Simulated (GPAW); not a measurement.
An input for GPAW 26.7.0 (SrAlSiH (P3m1)):

```python
import json
import numpy as np
from gpaw.mpi import world
from gpaw.response.g0w0 import G0W0

gw = G0W0('full.gpw',
    filename='gw',
    kpts=[0, 1, 2, 4],
    bands=(7, 11),
    ecut=130.0,
    integrate_gamma='WS',
    ppa=True,
    ecut_extrapolation=True)
gw.calculate()
res = {mode: {k: v for k, v in r.items() if k != 'sigma_eskwn'}
       for mode, r in gw.all_results.items()}

if world.rank == 0:
    with open('result.json', 'w') as f:
        json.dump(res, f, default=lambda x: x.tolist())
```

```sh
mpirun -n 4 gpaw python run.py
```

The stored states that it reads are on a 3×3×2 mesh. Symmetry: P3m1, No. 156, trigonal system. The conventional cell has a = 4.229 Å, b = 4.229 Å, c = 4.965 Å, α = 90.00°, β = 90.00°, γ = 120.00°. Sr has 3 H at 2.50 Å and 3 Si at 3.29 Å nearest. Nearest to Al lie 1 H at 1.75 Å and 3 Si at 2.49 Å. Nearest to Si lie 3 Al at 2.49 Å and 3 Sr at 3.29 Å and 3 H at 3.30 Å. Nearest to H lie 1 Al at 1.75 Å and 3 Sr at 2.50 Å. Farther neighbours are not listed.

Q: Estimate wall time and host memory on 4 MPI ranks of Arm Neoverse V2, shared host.

It took 100 s; on shared hardware allow 50 s to 3.3 min. Peak host memory was 1.6 GiB.

The screening grows as filled bands × empty bands × pairs of k points, times the square of the screening basis for the matrix.

[Paths, hosts, dates, memory and timing lines, banners, echoed tables and standing remarks are left out of the program output.]

[Logs are printed without paths, hosts, clocks, repeated set-up lines and the standing remarks that a program may print on its own settings, such as how far it seeks lower states.]

[Runs of the session that timed out or met a known fault of the program may be left out.]

[Hosts, paths, dates, database ids (printed as entryN), source tags and the programs' standing remarks are cut or masked in the printed files.]
